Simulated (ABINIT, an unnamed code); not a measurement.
**GeS2 (P4_2/nmc): G0W0 on several meshes in ABINIT**

How does the mesh move the gap of GeS2 (P4_2/nmc)?

Method: LDA and many-body steps on it, plane waves, in ABINIT 10.8.3.

**1. The starting structure**

It takes space group P4_2/nmc (No. 137, tetragonal). Conventional cell: a = 3.487 Å, b = 3.487 Å, c = 11.380 Å, α = 90.00°, β = 90.00°, γ = 90.00°. Nearest to Ge lie 4 S at 2.24 Å. Nearest to S lie 2 Ge at 2.24 Å. Farther neighbours and most contacts between anions are not listed.

The cell and positions are those that the Materials Project relaxed with its own functionals (PBE, PBE+U or r2SCAN), kept fixed.

**2. Empty states on the mesh, 4×4×1 mesh, 312 bands**

This step: ABINIT 10.8.3; DFT, LDA, plane waves, norm-conserving pseudopotentials.

The sums over transitions need many empty states on a uniform mesh; this step solves for them.

Input file run.abi:

```
acell 3*1.0 Angstrom
rprim 
  3.487349550000 0.000000000000 0.000000000000
  0.000000000000 3.487349550000 0.000000000000
  0.000000000000 0.000000000000 11.380426210000
ntypat 2
znucl 32 16
natom 6
typat 1 1 2 2 2 2
xred 
  0.000000000000 0.000000000000 0.500000000000
  0.500000000000 0.500000000000 -0.000000000000
  0.000000000000 0.500000000000 0.876543660000
  0.000000000000 0.500000000000 0.376543660000
  0.500000000000 0.000000000000 0.623456340000
  0.500000000000 0.000000000000 0.123456340000
pp_dirpath "pseudos"
pseudos "Ge.upf, S.upf"
ecut 56
ngkpt 4 4 1
nshiftk 1
shiftk 0 0 0
kptopt 1
chksymbreak 0
iscf -2
irdden 1
istwfk *1
nband 312
nbdbuf 28
tolwfr 1e-09
nstep 60
prtvol 0
indata_prefix "in"
outdata_prefix "out"
tmpdata_prefix "tmp"
```

The run is started by

```
OMP_NUM_THREADS=1 mpirun -n 4 abinit run.abi > log
```

Numbers of over 12 decimals in the logs are rounded to 6 here.

Log:

```text
.Version 10.8.3 of ABINIT. v10.8.2 released Aug 2026.

 Symmetries : space group P4_2/n m c (#137); Bravais tP (primitive tetrag.)
[... echo of the input left out ...]
== DATASET  1 ==================================================================
-   mpi_nproc: 4, omp_nthreads: 1 (-1 if OMP is not activated)

--- !DatasetInfo
iteration_state: {dtset: 1, }
dimensions: {natom: 6, nkpt: 6, mband: 312, nsppol: 1, nspinor: 1, nspden: 1, mpw: 18784, }
cutoff_energies: {ecut:  56.0, pawecutdg:  -1.0, }
[...]
3.11766    3.11766    3.11839    3.12317    3.16028    3.16590    3.18046    3.18062
   3.19138    3.19180    3.20896    3.22306    3.22442    3.22670    3.22969    3.23368
 prteigrs : prtvol=0 or 1, do not print more k-points.

== END DATASET(S) ==============================================================
================================================================================

 -outvars: echo values of variables after computation  --------
            nband         312
             nkpt           6
          spgroup         137
 [... the other variables as echoed above ...]

 Calculation completed.
```

The job ended after 8.6 min (4 MPI ranks of Arm Neoverse V2, shared host; peak memory 1 GiB).

Numbers from this step:

- gap: 0.8966 eV
- k of the valence top: 0.5, 0, 0
- k of the conduction bottom: 0, 0, 0
- least direct gap: 1.150 eV
- k points computed: 6
- lowest point of the top converged band, above the valence top: 77.1429 eV

On this mesh the gap is 0.897 eV.

The density comes from a self-consistent run that is not shown.

**3. Screening, 4×4×1 mesh, 136 bands, screening to 141.5 eV**

The RPA dielectric matrix is built and inverted for each q.

This step: RPA screening on LDA, plane waves, norm-conserving pseudopotentials.

Edit run.abi of step 2 so:

```diff
@@ -24,10 +24,11 @@
 chksymbreak 0
-iscf -2
-irdden 1
 istwfk *1
-nband 312
-nbdbuf 28
-tolwfr 1e-09
-nstep 60
-prtvol 0
+occopt 1
+irdwfk 1
+optdriver 3
+nband 136
+ecuteps 5.2
+inclvkb 2
+awtr 1
+symchi 1
 indata_prefix "in"
```

Log:

```text
.Version 10.8.3 of ABINIT. v10.8.2 released Aug 2026.

 Symmetries : space group P4_2/n m c (#137); Bravais tP (primitive tetrag.)
[... echo of the input left out ...]
== DATASET  1 ==================================================================
-   mpi_nproc: 4, omp_nthreads: 1 (-1 if OMP is not activated)

--- !DatasetInfo
iteration_state: {dtset: 1, }
dimensions: {natom: 6, nkpt: 6, mband: 136, nsppol: 1, nspinor: 1, nspden: 1, mpw: 18784, }
cutoff_energies: {ecut:  56.0, pawecutdg:  -1.0, }
electrons: {nelect:   6.80000000E+01, charge:   0.00000000E+00, occopt:   1.00000000E+00, tsmear:   1.00000000E-02, }

 SCREENING: Calculation of the susceptibility and dielectric matrices

 Based on a program developped by R.W. Godby, V. Olevano, G. Onida, and L. Reining.
 Incorporated in ABINIT by V. Olevano, G.-M. Rignanese, and M. Torrent.
.Using double precision arithmetic ; gwpc =  8

[... cell and pseudopotentials left out ...]
--------------------------------------------------------------------------------

 ==== K-mesh for the wavefunctions ====
 Number of points in the irreducible wedge :     6
[... list of points left out ...]
 Together with 16 symmetry operations and time-reversal symmetry
 yields    16 points in the full Brillouin Zone.

 ==== Q-mesh for the screening function ====
 Number of points in the irreducible wedge :     6
[... list of points left out ...]
 Together with 16 symmetry operations and time-reversal symmetry
 yields    16 points in the full Brillouin Zone.

 setmesh: FFT mesh size selected  =    30x   30x   96
          total number of points  =        86400

 vcoul_init : cutoff-mode = AUXILIARY_FUNCTION
 q-points for optical limit:   1
     1)      0.000010    0.000020    0.000030

- screening: taking advantage of time-reversal symmetry
- Maximum band index for partially occupied states nbvw = 34
- Remaining bands to be divided among processors   nbcw = 102
- Number of bands treated by each node ~25

 Number of electrons calculated from density =   68.0000; Expected =   68.0000
 average of density, n =  0.072805
 r_s =    1.4856
 omega_plasma =   26.0278 [eV]

 calculating chi0 at frequencies [eV] :
  1    0.000000E+00    0.000000E+00
  2    0.000000E+00    2.602777E+01

--------------------------------------------------------------------------------
  q-point number  1        q = ( 0.000000, 0.000000, 0.000000) [r.l.u.]
--------------------------------------------------------------------------------
[... chi0 elements left out ...]
 For q-point:  0.000010 0.000020 0.000030
  dielectric constant =   8.5053
  dielectric constant without local fields =   9.8822

  Average fulfillment of the sum rule on Im[epsilon] for q-point    1 :     40.45  [%]
[... wings left out ...]
  q-point number  2        q = ( 0.250000, 0.000000, 0.000000) [r.l.u.]
--------------------------------------------------------------------------------
[... chi0 elements left out ...]
  Average fulfillment of the sum rule on Im[epsilon] for q-point    2 :     41.44  [%]

 [... 4 further q-points ...]
```

Run time: 2.6 min. Hardware: 4 MPI ranks; peak memory 3.2 GiB.

This step gave:

| Quantity | Value |
| --- | --- |
| ε∞ with local fields, on this mesh, along the program's q direction | 8.505 |
| the same without local fields | 9.882 |
| plasma frequency | 26.03 eV |
| plane waves in the screening matrix | 547 |

Local fields lower ε∞ by 14 %. On a Γ-centred mesh this coarse the value itself is usually too large, while a short band sum pulls it down.

**4. 4×4×1**

The self-energy is evaluated for the states that the input lists, and the levels follow from it, in one-shot runs by the linearised quasiparticle equation.

This step: G0W0 on LDA, plane waves, norm-conserving pseudopotentials.

Edit run.abi of step 3 so:

```diff
@@ -27,8 +27,17 @@
 irdwfk 1
-optdriver 3
+optdriver 4
 nband 136
+gwcalctyp 0
+ecutsigx 56
+symsigma 1
+nkptgw 2
+kptgw 
+  0.5000000000 0.0000000000 0.0000000000
+  0.0000000000 0.0000000000 0.0000000000
+bdgw 
+  33 36
+  33 36
 ecuteps 5.2
-inclvkb 2
-awtr 1
-symchi 1
+irdscr 1
+ppmodel 1
 indata_prefix "in"
```

Log:

```text
.Version 10.8.3 of ABINIT. v10.8.2 released Aug 2026.

 Symmetries : space group P4_2/n m c (#137); Bravais tP (primitive tetrag.)
[... echo of the input left out ...]
== DATASET  1 ==================================================================
-   mpi_nproc: 4, omp_nthreads: 1 (-1 if OMP is not activated)

--- !DatasetInfo
iteration_state: {dtset: 1, }
dimensions: {natom: 6, nkpt: 6, mband: 136, nsppol: 1, nspinor: 1, nspden: 1, mpw: 18784, }
cutoff_energies: {ecut:  56.0, pawecutdg:  -1.0, }
electrons: {nelect:   6.80000000E+01, charge:   0.00000000E+00, occopt:   1.00000000E+00, tsmear:   1.00000000E-02, }

 SIGMA: Calculation of the GW corrections

 Based on a program developped by R.W. Godby, V. Olevano, G. Onida, and L. Reining.
 Incorporated in ABINIT by V. Olevano, G.-M. Rignanese, and M. Torrent.
.Using double precision arithmetic ; gwpc =  8

[... cell and pseudopotentials left out ...]
--------------------------------------------------------------------------------

 ==== K-mesh for the wavefunctions ====
 Number of points in the irreducible wedge :     6
[... list of points left out ...]
 Together with 16 symmetry operations and time-reversal symmetry
 yields    16 points in the full Brillouin Zone.

 ==== Q-mesh for screening function ====
 Number of points in the irreducible wedge :     6
[... list of points left out ...]
 Together with 16 symmetry operations and time-reversal symmetry
 yields    16 points in the full Brillouin Zone.

 vcoul_init : cutoff-mode = AUXILIARY_FUNCTION
 q-points for optical limit:   1
     1)      0.000010    0.000020    0.000030
 setmesh: FFT mesh size selected  =    48x   48x  150
          total number of points  =       345600

 Number of electrons calculated from density =   68.0000; Expected =   68.0000
 average of density, n =  0.072805
 r_s =    1.4856
 omega_plasma =   26.0278 [eV]

 === KS Band Gaps ===
  >>>> For spin  1
   Minimum direct gap =   1.1505 [eV], located at k-point      :   0.0000  0.0000  0.0000
   Fundamental gap    =   0.8966 [eV], Top of valence bands at :   0.5000  0.0000  0.0000
                                       Bottom of conduction at :   0.0000  0.0000  0.0000
 SIGMA fundamental parameters:
 PLASMON POLE MODEL  1
 number of plane-waves for SigmaX                18657
 number of plane-waves for SigmaC and W            547
 number of plane-waves for wavefunctions         18657
 number of bands                                   136
 number of independent spin polarizations            1
 number of spinorial components                      1
 number of k-points in IBZ                           6
 number of q-points in IBZ                           6
 number of symmetry operations                      16
 number of k-points in BZ                           16
 number of q-points in BZ                           16
 number of frequencies for dSigma/dE                 9
 frequency step for dSigma/dE [eV]                0.25
 number of omega for Sigma on real axis              0
 max omega for Sigma on real axis  [eV]           0.00
 zcut for avoiding poles [eV]                     0.10

 EPSILON^-1 parameters (SCR file):
 dimension of the eps^-1 matrix on file            547
 dimension of the eps^-1 matrix used               547
 number of plane-waves for wavefunctions         18657
 number of bands                                   136
 number of q-points in IBZ                           6
 number of frequencies                               2
 number of real frequencies                          1
 number of imag frequencies                          1

 matrix elements of self-energy operator (all in [eV])

 Perturbative Calculation

--- !SelfEnergy_ee
iteration_state: {dtset: 1, }
kpoint     : [   0.500,    0.000,    0.000, ]
spin       : 1
KS_gap     :    1.478
QP_gap     :    3.104
Delta_QP_KS:    1.626
data: !SigmaeeData |
     Band     E0 <VxcDFT>   SigX SigC(E0)      Z dSigC/dE  Sig(E)    E-E0       E
       33   3.242 -13.249 -16.625   2.604   0.767  -0.304 -13.840  -0.592   2.650
       34   3.242 -13.249 -16.625   2.604   0.767  -0.304 -13.840  -0.592   2.650
       35   4.720 -13.253  -8.675  -3.273   0.792  -0.262 -12.219   1.034   5.754
       36   4.720 -13.253  -8.675  -3.273   0.792  -0.262 -12.219   1.034   5.754

--- !SelfEnergy_ee
iteration_state: {dtset: 1, }
kpoint     : [   0.000,    0.000,    0.000, ]
spin       : 1
KS_gap     :    1.151
QP_gap     :    2.716
Delta_QP_KS:    1.565
data: !SigmaeeData |
     Band     E0 <VxcDFT>   SigX SigC(E0)      Z dSigC/dE  Sig(E)    E-E0       E
       33   2.988 -13.335 -16.501   2.456   0.768  -0.302 -13.881  -0.545   2.443
       34   2.988 -13.335 -16.501   2.456   0.768  -0.302 -13.881  -0.545   2.443
       35   4.139 -13.112  -8.603  -3.224   0.793  -0.260 -12.092   1.020   5.159
       36   4.923 -11.569  -6.819  -3.537   0.806  -0.240 -10.590   0.979   5.902

== END DATASET(S) ==============================================================
================================================================================

 -outvars: echo values of variables after computation  --------
           etotal      0.0000000000E+00
            nband         136
             nkpt           6
          spgroup         137
 [... the other variables as echoed above ...]

 Calculation completed.
```

The job ended after 32 s (4 MPI ranks; peak memory 2.6 GiB; 2.1 min of CPU time).

This step gave:

```yaml
g0w0_gap_on_the_points_computed: 2.509 eV
starting_gap_on_the_mesh: 0.8966 eV
k_of_the_valence_top: 0.5, 0, 0
k_of_the_conduction_bottom: 0, 0, 0
z_at_the_valence_top: 0.767
z_at_the_conduction_bottom: 0.793
least_direct_g0w0_gap_on_the_computed_points: 2.716 eV
```

The gap on the mesh goes from 0.90 eV to 2.51 eV, a correction of +1.61 eV.

**5. Empty states on the mesh, 2×2×1 mesh, 148 bands**

This step: DFT, LDA, plane waves, norm-conserving pseudopotentials.

Edit run.abi of step 4 so:

```diff
@@ -19,3 +19,3 @@
 ecut 56
-ngkpt 4 4 1
+ngkpt 2 2 1
 nshiftk 1
@@ -24,20 +24,10 @@
 chksymbreak 0
+iscf -2
+irdden 1
 istwfk *1
-occopt 1
-irdwfk 1
-optdriver 4
-nband 136
-gwcalctyp 0
-ecutsigx 56
-symsigma 1
-nkptgw 2
-kptgw 
-  0.5000000000 0.0000000000 0.0000000000
-  0.0000000000 0.0000000000 0.0000000000
-bdgw 
-  33 36
-  33 36
-ecuteps 5.2
-irdscr 1
-ppmodel 1
+nband 148
+nbdbuf 12
+tolwfr 1e-09
+nstep 60
+prtvol 0
 indata_prefix "in"
```

The run is started by

```
OMP_NUM_THREADS=1 mpirun -n 3 abinit run.abi > log
```

Log:

```text
.Version 10.8.3 of ABINIT. v10.8.2 released Aug 2026.

 Symmetries : space group P4_2/n m c (#137); Bravais tP (primitive tetrag.)
[... echo of the input left out ...]
== DATASET  1 ==================================================================
-   mpi_nproc: 3, omp_nthreads: 1 (-1 if OMP is not activated)

--- !DatasetInfo
iteration_state: {dtset: 1, }
dimensions: {natom: 6, nkpt: 3, mband: 148, nsppol: 1, nspinor: 1, nspden: 1, mpw: 18784, }
cutoff_energies: {ecut:  56.0, pawecutdg:  -1.0, }
[...]
1.58536    1.60957    1.61628    1.62297    1.62297    1.62624    1.64533    1.64533
   1.67992    1.69874    1.71168    1.72212    1.72212    1.74450    1.74513    1.76114
   1.76117    1.76414    1.79208    1.80540
 prteigrs : prtvol=0 or 1, do not print more k-points.

== END DATASET(S) ==============================================================
================================================================================

 -outvars: echo values of variables after computation  --------
            nband         148
             nkpt           3
          spgroup         137
 [... the other variables as echoed above ...]

 Calculation completed.
```

It took 89 s on 3 MPI ranks; peak memory 0.5 GiB.

This step gave:

| Quantity | Value |
| --- | --- |
| gap | 0.8966 eV |
| k of the valence top | 0.5, 0, 0 |
| k of the conduction bottom | 0, 0, 0 |
| least direct gap | 1.150 eV |
| k points computed | 3 |
| lowest point of the top converged band, above the valence top | 40.04 eV |

On this mesh the gap is 0.897 eV.

**6. Screening, 2×2×1 mesh, 136 bands, screening to 141.5 eV**

This step: RPA screening on LDA, plane waves, norm-conserving pseudopotentials.

Edit run.abi of step 5 so:

```diff
@@ -24,10 +24,11 @@
 chksymbreak 0
-iscf -2
-irdden 1
 istwfk *1
-nband 148
-nbdbuf 12
-tolwfr 1e-09
-nstep 60
-prtvol 0
+occopt 1
+irdwfk 1
+optdriver 3
+nband 136
+ecuteps 5.2
+inclvkb 2
+awtr 1
+symchi 1
 indata_prefix "in"
```

The run is started by

```
OMP_NUM_THREADS=1 mpirun -n 4 abinit run.abi > log
```

Log:

```text
.Version 10.8.3 of ABINIT. v10.8.2 released Aug 2026.

 Symmetries : space group P4_2/n m c (#137); Bravais tP (primitive tetrag.)
[... echo of the input left out ...]
== DATASET  1 ==================================================================
-   mpi_nproc: 4, omp_nthreads: 1 (-1 if OMP is not activated)

--- !DatasetInfo
iteration_state: {dtset: 1, }
dimensions: {natom: 6, nkpt: 3, mband: 136, nsppol: 1, nspinor: 1, nspden: 1, mpw: 18784, }
cutoff_energies: {ecut:  56.0, pawecutdg:  -1.0, }
electrons: {nelect:   6.80000000E+01, charge:   0.00000000E+00, occopt:   1.00000000E+00, tsmear:   1.00000000E-02, }

 SCREENING: Calculation of the susceptibility and dielectric matrices

 Based on a program developped by R.W. Godby, V. Olevano, G. Onida, and L. Reining.
 Incorporated in ABINIT by V. Olevano, G.-M. Rignanese, and M. Torrent.
.Using double precision arithmetic ; gwpc =  8

[... cell and pseudopotentials left out ...]
--------------------------------------------------------------------------------

 ==== K-mesh for the wavefunctions ====
 Number of points in the irreducible wedge :     3
[... list of points left out ...]
 Together with 16 symmetry operations and time-reversal symmetry
 yields     4 points in the full Brillouin Zone.

 ==== Q-mesh for the screening function ====
 Number of points in the irreducible wedge :     3
[... list of points left out ...]
 Together with 16 symmetry operations and time-reversal symmetry
 yields     4 points in the full Brillouin Zone.

 setmesh: FFT mesh size selected  =    30x   30x   96
          total number of points  =        86400

 vcoul_init : cutoff-mode = AUXILIARY_FUNCTION
 q-points for optical limit:   1
     1)      0.000010    0.000020    0.000030

- screening: taking advantage of time-reversal symmetry
- Maximum band index for partially occupied states nbvw = 34
- Remaining bands to be divided among processors   nbcw = 102
- Number of bands treated by each node ~25

 Number of electrons calculated from density =   68.0000; Expected =   68.0000
 average of density, n =  0.072805
 r_s =    1.4856
 omega_plasma =   26.0278 [eV]

 calculating chi0 at frequencies [eV] :
  1    0.000000E+00    0.000000E+00
  2    0.000000E+00    2.602777E+01

--------------------------------------------------------------------------------
  q-point number  1        q = ( 0.000000, 0.000000, 0.000000) [r.l.u.]
--------------------------------------------------------------------------------
[... chi0 elements left out ...]
 For q-point:  0.000010 0.000020 0.000030
  dielectric constant =  15.7882
  dielectric constant without local fields =  18.3444

  Average fulfillment of the sum rule on Im[epsilon] for q-point    1 :     40.16  [%]
[... wings left out ...]
  q-point number  2        q = ( 0.500000, 0.000000, 0.000000) [r.l.u.]
--------------------------------------------------------------------------------
[... chi0 elements left out ...]
  Average fulfillment of the sum rule on Im[epsilon] for q-point    2 :     38.58  [%]

 [... 1 further q-points ...]
```

Elapsed: 51 s, on 4 MPI ranks; peak memory 2 GiB.

Numbers from this step:

| Quantity | Value |
| --- | --- |
| ε∞ with local fields, on this mesh, along the program's q direction | 15.79 |
| the same without local fields | 18.34 |
| plasma frequency | 26.03 eV |
| plane waves in the screening matrix | 547 |

[end of part 1 of 2]

[Paths, hosts, dates, memory and timing lines, banners, echoed tables and standing remarks are left out of the program output.]

[Logs are printed without paths, hosts, clocks, repeated set-up lines and the standing remarks that a program may print on its own settings, such as how far it seeks lower states.]

[Runs of the session that timed out or met a known fault of the program may be left out.]

[Hosts, paths, dates, database ids (printed as entryN), source tags and the programs' standing remarks are cut or masked in the printed files.]

[G0W0 gaps are taken among the corrected bands and points alone; a level outside them can change the order at an edge.]

[Where the unnamed code stands beside ABINIT at settings called matched, ABINIT's density can come from a denser mesh and the files from another edition; pairs whose starting gaps differed by over 0.03 eV were left out, so agreement reads better than it is.]
